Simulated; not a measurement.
# Charge trapping in glassy 85SiO2-15Na2O (mol %) (141 atoms)

Does an extra electron or hole in glassy 85SiO2-15Na2O (mol %) (141 atoms) stay spread out, or do the atoms trap it?

Program: an electronic-structure code. Level of theory: Kohn-Sham DFT, RPBE, PAW (set soft_2), plane waves. Results are calculated unless marked as measured.

### Step 1. Starting point

The cell holds 141 atoms: 40 Si, 14 Na and 87 O. Cell: a = 12.484 Å, b = 12.484 Å, c = 12.484 Å, α = 90.0°, β = 90.0°, γ = 90.0°. 141 atoms (40 Si, 14 Na, 87 O) placed at random at 2.32 g/cm³, melted at 4000 K for 10 ps at fixed volume with the Morse and Coulomb pair potential with partial charges (Pedone, Malavasi, Menziani, Cormack and Segre, J. Phys. Chem. B 110, 11780 (2006)). Quenched from 4000 K to 300 K at 100 K/ps and fixed volume, held 10 ps at zero pressure.

Limits known from the start: The quench rate of 100 K/ps is many orders above laboratory rates, so the cell is likely richer in defects and strain than a real sample. The starting topology of bonds comes from the classical model, and needn't be the one that DFT or experiment would give. The Brillouin zone is sampled at Γ only, in a cell whose shortest periodic width is 12 Å.

### Step 2. Single point at the start

A single point comes first, to see the forces before anything moves.

Contents of input.yaml:

```yaml
crystal:
  lattice:
    - [12.48396, 0.0, 0.0]
    - [0.0, 12.48396, 0.0]
    - [0.0, 0.0, 12.48396]
  atoms:
    - { symbol: Si, position: [0.97152, 0.4535, 0.02507] }
    - { symbol: Si, position: [0.23364, 0.37531, 0.78927] }
    - { symbol: Si, position: [0.33017, 0.30291, 0.06589] }
    - { symbol: Si, position: [0.89501, 0.48549, 0.66154] }
    - { symbol: Si, position: [0.05582, 0.65755, 0.60686] }
    - { symbol: Si, position: [0.97925, 0.77437, 0.14146] }
    - { symbol: Si, position: [0.20295, 0.39113, 0.54303] }
    - { symbol: Si, position: [0.99602, 0.93576, 0.41599] }
    - { symbol: Si, position: [0.61421, 0.88264, 0.28026] }
    - { symbol: Si, position: [0.84815, 0.2668, 0.75501] }
    - { symbol: Si, position: [0.55668, 0.43294, 0.27676] }
    - { symbol: Si, position: [0.71544, 0.99641, 0.90918] }
    - { symbol: Si, position: [0.19677, 0.10139, 0.9697] }
    - { symbol: Si, position: [0.7282, 0.24142, 0.96715] }
    - { symbol: Si, position: [0.06185, 0.11607, 0.26831] }
    - { symbol: Si, position: [0.8023, 0.94977, 0.13648] }
    - { symbol: Si, position: [0.17106, 0.92614, 0.13514] }
    - { symbol: Si, position: [0.67402, 0.64477, 0.23851] }
    - { symbol: Si, position: [0.42394, 0.50629, 0.46076] }
    - { symbol: Si, position: [0.85741, 0.19291, 0.18239] }
    - { symbol: Si, position: [0.65608, 0.20927, 0.33563] }
    - { symbol: Si, position: [0.25586, 0.17046, 0.42429] }
    - { symbol: Si, position: [0.6131, 0.02644, 0.49231] }
    - { symbol: Si, position: [0.031, 0.2489, 0.90249] }
    - { symbol: Si, position: [0.04342, 0.76418, 0.81908] }
    - { symbol: Si, position: [0.205, 0.51717, 0.12278] }
    - { symbol: Si, position: [0.43895, 0.73272, 0.83146] }
    - { symbol: Si, position: [0.84624, 0.77233, 0.52078] }
    - { symbol: Si, position: [0.37192, 0.00547, 0.57135] }
    - { symbol: Si, position: [0.40539, 0.93424, 0.16251] }
    - { symbol: Si, position: [0.87166, 0.65977, 0.93185] }
    - { symbol: Si, position: [0.23925, 0.60434, 0.90296] }
    [... 103 atom lines left out ...]
    - { symbol: O, position: [0.36324, 0.19268, 0.35933] }
    - { symbol: O, position: [0.98483, 0.33692, 0.98157] }
    - { symbol: O, position: [0.16013, 0.16972, 0.33999] }
    - { symbol: O, position: [0.33197, 0.89336, 0.59649] }
    - { symbol: O, position: [0.77978, 0.22049, 0.67186] }
    - { symbol: O, position: [0.90932, 0.46982, 0.14352] }
kpoints:
  mp_grid: { grid: [1, 1, 1] }
hamiltonian:
  xc: rpbe
scf:
  occupations: { method: fixed }
output:
  forces: true
```

On the command line:

```
$ dft run input.yaml --threads 4 --pin off --max-ram 15872MiB --backend cpu --events-out ev --progress --plain --runs-dir out
```

Numbers of over 12 decimals in the logs are rounded to 6 here.

The log of the run:

```text
Engine: dft, x86_64-unknown-linux-gnu
Pseudopotentials: kind: paw
Pseudopotential: Si, paw, valence charge 4, recommended cutoff 420 eV (normal), Si.paw
Pseudopotential: Na, paw, valence charge 9, recommended cutoff 420 eV (normal), Na.paw
Pseudopotential: O, paw, valence charge 6, recommended cutoff 420 eV (normal), O.paw
[... 5 lines on functional and potentials left out ...]
Crystal: 141 atoms, lattice volume = 1945.616 Å³
Basis set: ecut = 420 eV, 38089 PW (Γ), exchange–correlation on 180×180×180 points (8 copies of the dense FFT grid, shifted against one another)
Bands: 545, of which v1, the nominal top of the filled ones, is band 404 counted from 1 (403 counted from 0)
Symmetry: 1 space group operations
Space group: P1 (ITA 1), of the structure as read, at distance tolerance 1.2e-4 Å
k-points: 1
[... 10 lines on functional and potentials left out ...]
Initial density: superposition of atomic densities (neutral atoms: chi_scale 0, normalization atom), corrected by the library's trained network
Initial wavefunctions: pseudopotential atomic-orbital guess
Functional: x = rpbe, c = pbe(β = 0.066725)
SCF iter   1: F=—  HF=-96056.520128 eV  |F-HF|=—  |Δ(HF+E_count)|=         —  Δρ=4.27e-3  dr2=4.94e-1  ethr=1.77e-3  ⟨swp⟩=4.0  Hψ=1879  notcnv=0  defer=139
preconditioner: auto → Resta (q_TF=auto, 2.357 Å⁻¹)  ε∞=2.7  [insulator: Δε(μ)=2.695 eV  Ē_g=17.905 eV  n_scr=436 (ndim 8)  ℏωp=23.5 eV  f_vac=0.178  ε∞_Penn≈2.7]
SCF iter   2: F=—  HF=-96056.422226 eV  |F-HF|=—  |Δ(HF+E_count)|=   9.79e-2  Δρ=2.25e-3  dr2=9.17e-2  ethr=6.12e-5  ⟨swp⟩=3.0  Hψ=909  notcnv=0  defer=139
SCF iter   3: F=—  HF=-96056.414770 eV  |F-HF|=—  |Δ(HF+E_count)|=   7.46e-3  Δρ=8.89e-4  dr2=2.62e-2  ethr=1.14e-5  ⟨swp⟩=3.0  Hψ=680  notcnv=0  defer=125
automatic band count: iteration 3 solves 531 bands in place of 545: the levels show a gap, and the empty bands left out lie too high to hold charge; the band table lists the bands solved (type scf.n_extra_bands for more)
SCF iter   4: F=—  HF=-96056.412127 eV  |F-HF|=—  |Δ(HF+E_count)|=   2.64e-3  Δρ=3.69e-4  dr2=2.84e-3  ethr=3.24e-6  ⟨swp⟩=3.0  Hψ=691  notcnv=0  defer=125
SCF iter   5: F=—  HF=-96056.412166 eV  |F-HF|=—  |Δ(HF+E_count)|=   3.88e-5  Δρ=1.56e-4  dr2=4.91e-4  ethr=3.51e-7  ⟨swp⟩=2.0  Hψ=812  notcnv=0  defer=125
SCF iter   6: F=—  HF=-96056.412299 eV  |F-HF|=—  |Δ(HF+E_count)|=   1.33e-4  Δρ=4.85e-5  dr2=4.05e-5  ethr=6.07e-8  ⟨swp⟩=2.0  Hψ=701  notcnv=0  defer=125
SCF iter   7: F=—  HF=-96056.416939 eV  |F-HF|=—  |Δ(HF+E_count)|=   4.64e-3  Δρ=2.13e-5  dr2=7.49e-6  ethr=5.01e-9  ⟨swp⟩=2.0  Hψ=817  notcnv=0  defer=119
SCF iter   8: F=—  HF=-96056.416943 eV  |F-HF|=—  |Δ(HF+E_count)|=   4.19e-6  Δρ=9.81e-6  dr2=1.60e-6  ethr=9.27e-10  ⟨swp⟩=3.0  Hψ=783  notcnv=0  defer=122
SCF iter   9: F=—  HF=-96056.416944 eV  |F-HF|=—  |Δ(HF+E_count)|=   6.72e-7  Δρ=3.04e-6  dr2=1.69e-7  ethr=1.98e-10  ⟨swp⟩=3.0  Hψ=779  notcnv=0  defer=124
SCF iter  10: F=-96056.416944 eV  HF=-96056.416944 eV  |F-HF|=7.36e-9  |Δ(HF+E_count)|=   1.34e-7  Δρ=1.61e-6  dr2=4.31e-8  ethr=1.24e-11  ⟨swp⟩=5.0  Hψ=1607  notcnv=0
SCF 1 converged in 10 iterations: F = -96056.416944 eV  dr2 = 4.31e-8
  greatest PAW one-centre occupation: 1.000 electrons in one spin orbital (limit 2), on the Na atom at site 44 (counted from 0), in its partial waves of l = 1
SCF converged after 10 iterations
Free energy (F): -96056.416944 eV
Harris-Foulkes:  -96056.416944 eV  (|F-HF|=7.36e-9)
Internal energy: -96056.416944 eV  (E = F + TS)
E sigma→0 (E₀):  -96056.416944 eV
Fermi energy:    4.810642 eV
--- Per-component energies (eV) ---
  E_band       = -5927.586453
  E_kinetic    = 19115.862145
  E_local      = -65896.142921  (includes V_loc(G=0)·N_el)
  E_nonlocal   = 6666.143589
  E_hartree    = 24447.481838
  E_xc         = -9314.540374
  E_vxc        = -10906.076090  (∫ρ·V_xc dr)
  E_paw        = -38308.237137  (= ΣΔE_a)
  E_vpaw       = -3802.554399  (= ΣTr[D̂ρ^β])
  E_aug_tail   = 0.220870  (compensation charges beyond the density's cutoff)
  E_ewald      = -32764.076953
  E_core_change = -3.128000  (= ΣΔE_core)
  E_smearing   = -0.000000  (= −TS)
  E_closure    = -0.000000  (closes the sum)
  Σ components = -96056.416944   (vs F -96056.416944, Δ=0.00e0)
--- Forces (eV/Å), atoms counted from 1 ---
  atom   1  Si     0.93394987     3.95824454     3.20550913
  atom   2  Si    -0.17305738    -3.61265488     0.98298297
  atom   3  Si     0.48799400    -1.99271465     0.97123493
  atom   4  Si     0.12752171     0.95876629    -0.36866390
  atom   5  Si    -2.84422564     0.09276707    -0.03168958
  atom   6  Si    -4.40137748    -3.21789450    -0.79947398
  atom   7  Si     0.23616532    -1.31419236    -2.08332792
  atom   8  Si     1.62056562    -1.76525628     0.81293342
  atom   9  Si     1.02799251     0.03455713     0.26792993
  atom  10  Si     3.08113226     3.03127638     5.00559007
  atom  11  Si    -3.04659433     0.42823608    -0.16733964
  atom  12  Si     2.12844394    -0.06904841     0.13361916
  atom  13  Si     3.42724140     3.33180822    -1.86672262
  atom  14  Si     0.96022556     0.99946236     1.62584919
[...]
atom 140  O     -3.70027701    -3.16530125    -5.05941840
  atom 141  O     -0.37878441    -0.06439666    -0.43743303
  max |Σ_I F_I| component: 1.33e-4 eV/Å
```

The job ended after 25 s (4 threads of Intel Xeon Platinum 8259CL at 2.50GHz (Skylake/Cascade Lake), shared host; peak memory 2.8 GiB).

The r.m.s. force at the start is 1.5 eV/Å.

### Step 3. Relaxation

The atoms are relaxed in the fixed cell, aiming at the force tolerance of the input.

Contents of input.yaml:

```yaml
crystal:
  lattice:
    - [12.48396, 0.0, 0.0]
    - [0.0, 12.48396, 0.0]
    - [0.0, 0.0, 12.48396]
  atoms:
    [... the 141 atom lines of step 2 ...]
kpoints:
  mp_grid: { grid: [1, 1, 1] }
hamiltonian:
  xc: rpbe
scf:
  occupations: { method: fixed }
output:
  forces: true
relax:
  f_tol: 0.05
  max_steps: 120
```

The log of the run:

```text
[...]
Crystal: 141 atoms, lattice volume = 1945.616 Å³
Basis set: ecut = 420 eV, 38089 PW (Γ), exchange–correlation on 180×180×180 points (8 copies of the dense FFT grid, shifted against one another)
Bands: 545, of which v1, the nominal top of the filled ones, is band 404 counted from 1 (403 counted from 0)
Symmetry: 1 space group operations
[...]
k-points: 1
[...]
SCF iter   1: F=—  HF=-96056.520128 eV  |F-HF|=—  |Δ(HF+E_count)|=         —  Δρ=4.27e-3  dr2=4.94e-1  ethr=1.77e-3  ⟨swp⟩=4.0  Hψ=1879  notcnv=0  defer=139
[...]
SCF iter   7: F=-96056.416940 eV  HF=-96056.416939 eV  |F-HF|=9.18e-7  |Δ(HF+E_count)|=   1.65e-5  Δρ=2.01e-5  dr2=7.08e-6  ethr=5.09e-9  ⟨swp⟩=4.0  Hψ=1371  notcnv=0
SCF 1 converged in 7 iterations: F = -96056.416940 eV  dr2 = 7.08e-6
[...]
relax step   1: F+E_penalty+E_count = -96056.41694019 eV  Δ(F+E_penalty+E_count) = +0.000e0 eV  max|allowed force component| = 5.060e0 eV/Å  Δτ_max = 0.0000 Å  (7 SCF iters, dr2 threshold 6.25e-5 eV, accepted)
[... from here on, the SCF cycles and remarks between the steps are left out ...]
relax step   2: F+E_penalty+E_count = -96063.38978894 eV  Δ(F+E_penalty+E_count) = -6.973e0 eV  max|allowed force component| = 2.757e0 eV/Å  Δτ_max = 0.1956 Å  (6 SCF iters, dr2 threshold 1.00e-4 eV, accepted)
relax step   3: F+E_penalty+E_count = -96068.21310972 eV  Δ(F+E_penalty+E_count) = -4.823e0 eV  max|allowed force component| = 9.719e-1 eV/Å  Δτ_max = 0.1949 Å  (7 SCF iters, dr2 threshold 1.00e-4 eV, accepted)
relax step   4: F+E_penalty+E_count = -96069.28086946 eV  Δ(F+E_penalty+E_count) = -1.068e0 eV  max|allowed force component| = 7.593e-1 eV/Å  Δτ_max = 0.1993 Å  (6 SCF iters, dr2 threshold 1.00e-4 eV, accepted)
relax step   5: F+E_penalty+E_count = -96069.81593779 eV  Δ(F+E_penalty+E_count) = -5.351e-1 eV  max|allowed force component| = 4.392e-1 eV/Å  Δτ_max = 0.1950 Å  (6 SCF iters, dr2 threshold 7.17e-5 eV, accepted)
relax step   6: F+E_penalty+E_count = -96070.11654998 eV  Δ(F+E_penalty+E_count) = -3.006e-1 eV  max|allowed force component| = 2.548e-1 eV/Å  Δτ_max = 0.1948 Å  (7 SCF iters, dr2 threshold 6.45e-5 eV, accepted)
relax step   7: F+E_penalty+E_count = -96070.25818601 eV  Δ(F+E_penalty+E_count) = -1.416e-1 eV  max|allowed force component| = 1.778e-1 eV/Å  Δτ_max = 0.2000 Å  (7 SCF iters, dr2 threshold 2.17e-5 eV, accepted)
relax step   8: F+E_penalty+E_count = -96070.33882164 eV  Δ(F+E_penalty+E_count) = -8.064e-2 eV  max|allowed force component| = 2.214e-1 eV/Å  Δτ_max = 0.1950 Å  (7 SCF iters, dr2 threshold 1.06e-5 eV, accepted)
relax step   9: F+E_penalty+E_count = -96070.46627719 eV  Δ(F+E_penalty+E_count) = -1.275e-1 eV  max|allowed force component| = 1.687e-1 eV/Å  Δτ_max = 0.2000 Å  (7 SCF iters, dr2 threshold 2.39e-5 eV, accepted)
relax step  10: F+E_penalty+E_count = -96070.50002400 eV  Δ(F+E_penalty+E_count) = -3.375e-2 eV  max|allowed force component| = 2.242e-1 eV/Å  Δτ_max = 0.1688 Å  (7 SCF iters, dr2 threshold 1.65e-5 eV, accepted)
relax step  11: F+E_penalty+E_count = -96070.50244283 eV  Δ(F+E_penalty+E_count) = -2.419e-3 eV  max|allowed force component| = 3.799e-1 eV/Å  Δτ_max = 0.2000 Å  (7 SCF iters, dr2 threshold 2.92e-5 eV, accepted)
relax step  12: F+E_penalty+E_count = -96070.54623576 eV  Δ(F+E_penalty+E_count) = -4.379e-2 eV  max|allowed force component| = 2.114e-1 eV/Å  Δτ_max = 0.2000 Å  (7 SCF iters, dr2 threshold 1.00e-4 eV, accepted)
relax step  13: F+E_penalty+E_count = -96070.57156768 eV  Δ(F+E_penalty+E_count) = -2.533e-2 eV  max|allowed force component| = 1.004e-1 eV/Å  Δτ_max = 0.2000 Å  (7 SCF iters, dr2 threshold 1.38e-5 eV, accepted)
relax step  14: F+E_penalty+E_count = -96070.57137295 eV  Δ(F+E_penalty+E_count) = +1.947e-4 eV  max|allowed force component| = 7.947e-2 eV/Å  Δτ_max = 0.1089 Å  (9 SCF iters, rejected (line search))
relax step  15: F+E_penalty+E_count = -96070.57156917 eV  Δ(F+E_penalty+E_count) = -1.489e-6 eV  max|allowed force component| = 1.003e-1 eV/Å  Δτ_max = 0.0000 Å  (9 SCF iters, accepted)
relax step  16: F+E_penalty+E_count = -96070.57160465 eV  Δ(F+E_penalty+E_count) = -3.548e-5 eV  max|allowed force component| = 7.815e-2 eV/Å  Δτ_max = 0.1069 Å  (9 SCF iters, accepted)
relax step  17: F+E_penalty+E_count = -96070.58031158 eV  Δ(F+E_penalty+E_count) = -8.707e-3 eV  max|allowed force component| = 4.233e-2 eV/Å  Δτ_max = 0.0891 Å  (7 SCF iters, dr2 threshold 3.70e-6 eV, accepted)
relax step  18: F+E_penalty+E_count = -96070.58031200 eV  Δ(F+E_penalty+E_count) = -4.206e-7 eV  max|allowed force component| = 4.239e-2 eV/Å  Δτ_max = 0.0000 Å  (4 SCF iters, accepted)
SCF converged after 4 iterations
Free energy (F): -96070.580312 eV
[...]
Internal energy: -96070.580312 eV  (E = F + TS)
E sigma→0 (E₀):  -96070.580312 eV
Fermi energy:    4.104515 eV
[...]
--- Forces (eV/Å), atoms counted from 1 ---
  atom   1  Si    -0.00461891    -0.00762011     0.00785000
  atom   2  Si    -0.00847296     0.00250736    -0.02450103
  atom   3  Si     0.00141215     0.01020739     0.00698432
  atom   4  Si    -0.00332470     0.00237823    -0.00968164
  atom   5  Si     0.00932944    -0.00848932     0.00091952
  atom   6  Si    -0.00275544    -0.00962114     0.01352801
  atom   7  Si    -0.01241293     0.00742824    -0.00198109
  atom   8  Si    -0.00387347     0.01841260     0.01225467
  atom   9  Si    -0.00043180     0.01409579     0.02313931
  atom  10  Si     0.01376439     0.00769781     0.00298408
  atom  11  Si     0.00550342    -0.00325574     0.01817242
  atom  12  Si    -0.00315686     0.02282090    -0.00240409
  atom  13  Si     0.00782548    -0.01240666    -0.01153307
  atom  14  Si     0.00550655     0.00831885    -0.00950603
[...]
atom 140  O     -0.01090046     0.00140278     0.01011640
  atom 141  O     -0.00459126    -0.00833532    -0.01004006
  max |Σ_I F_I| component: 1.33e-4 eV/Å
--- Relaxed structure (18 steps of the walk, 17 accepted, 0 SCFs on fresh bases) ---
  F+E_penalty+E_count = -96070.58031200 eV   max|allowed force component| = 4.239e-2 eV/Å
  atoms:
    - { symbol: Si, position: [0.972170, 0.467987, 0.038889] }
    - { symbol: Si, position: [0.238601, 0.357384, 0.788407] }
    - { symbol: Si, position: [0.322789, 0.305734, 0.071536] }
    - { symbol: Si, position: [0.893487, 0.489550, 0.651278] }
[...]
- { symbol: O, position: [0.897034, 0.477646, 0.146772] }
```

Elapsed: 4.8 min, on 4 threads; peak memory 2.8 GiB.

The relaxation converged after 18 steps, 14.2 eV below its start, with a largest force component of 0.042 eV/Å.

[end of part 1 of 4]

[Logs are printed without paths, hosts, clocks, repeated set-up lines and the standing remarks that a program may print on its own settings, such as how far it seeks lower states.]

[Hosts, paths, dates, database ids (printed as entryN), source tags and the programs' standing remarks are cut or masked in the printed files.]
